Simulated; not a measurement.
## Pnnm (COD entry) AlH3, size series (192 atoms): a reference run and its variants

The cell holds 192 atoms: 48 Al and 144 H. Cell: a = 10.761 Å, b = 14.711 Å, c = 11.550 Å, α = 90.0°, β = 90.0°, γ = 90.0°. It derives from AlH3 (Pnnm, COD entry), repeated 2×2×2. Pnnm (COD entry) AlH3 (cell 5.381, 7.356, 5.775, 90, 90, 90), 2 x 2 x 2 conventional cells; ideal positions.

Geometry: as built.

Reference run: Kohn-Sham DFT, PBE, PAW (set soft_2), plane waves, cutoff 750 eV, Γ point, fixed occupations.

* r.m.s. force component: 0.3667 eV/Å
* gap (highest filled to lowest empty level): 3.085 eV
* SCF cycles: 7
* time: 17 s on 4 threads of Arm Neoverse V2, shared host

**Question.** The same geometry is run again with each of these changes. How far do the results move, and how long does each run take?
- support functions medium
- support functions low
- support functions high
- support functions medium, spacing 0.427 Å
- support functions medium, spacing 0.356 Å
- support functions medium, spacing 0.308 Å
- support functions medium, spacing 0.273 Å
- support functions medium, spacing 0.214 Å
- support functions medium, spacing 0.19 Å

Differences are against the run with plane waves at 750 eV (Kohn-Sham DFT, PBE, PAW (set soft_2), plane waves), whose r.m.s. force component is 0.367 eV/Å. Energies are set beside the reference only for runs with its functional, potentials and electron count. Times are for 4 threads of Arm Neoverse V2, shared host.

```tsv
run	Δ force, r.m.s. (meV/Å)	share of r.m.s. force (%)	Δ energy (meV/atom)	Δ gap (eV)	cycles	time	host memory (GiB)
reference	-	-	-	-	7	17 s	4.0
support functions medium	0.298	0.0813	-0.258	-1.0e-4	9	45 s	2.6
support functions low	0.415	0.113	-0.258	-2.0e-4	8	41 s	2.6
support functions high	0.074	0.0203	-0.263	0	13	2.6 min	4.9
support functions medium, spacing 0.427 Å	37.6	10.3	78.9	-0.0373	9	28 s	1.9
support functions medium, spacing 0.356 Å	4.10	1.12	9.98	-0.0076	9	29 s	2.0
support functions medium, spacing 0.308 Å	4.20	1.15	6.06	-0.0047	9	33 s	2.0
support functions medium, spacing 0.273 Å	0.82	0.224	0.426	-8.0e-4	9	32 s	2.0
support functions medium, spacing 0.214 Å	0.309	0.0844	-0.259	-1.0e-4	9	47 s	2.7
support functions medium, spacing 0.19 Å	0.331	0.0903	-0.268	-1.0e-4	9	69 s	3.9
```

Among numerical settings the force difference runs from 0.074 meV/Å (support functions high) to 38 meV/Å (support functions medium, spacing 0.427 Å). At 192 atoms the fastest of the runs at a preset level, support functions low, takes 2.4 times the time of plane waves, in 8 SCF cycles against 7. Differences between support functions and plane waves include what basis error the plane-wave run still has. As the typed spacing goes from 0.19 to 0.427 Å, the force difference goes from 0.33 to 38 meV/Å (not steadily; the least is 0.31 at 0.214 Å), while the time lies between 28 s and 69 s. 

[Logs are printed without paths, hosts, clocks, repeated set-up lines and the standing remarks that a program may print on its own settings, such as how far it seeks lower states.]

[Hosts, paths, dates, database ids (printed as entryN), source tags and the programs' standing remarks are cut or masked in the printed files.]
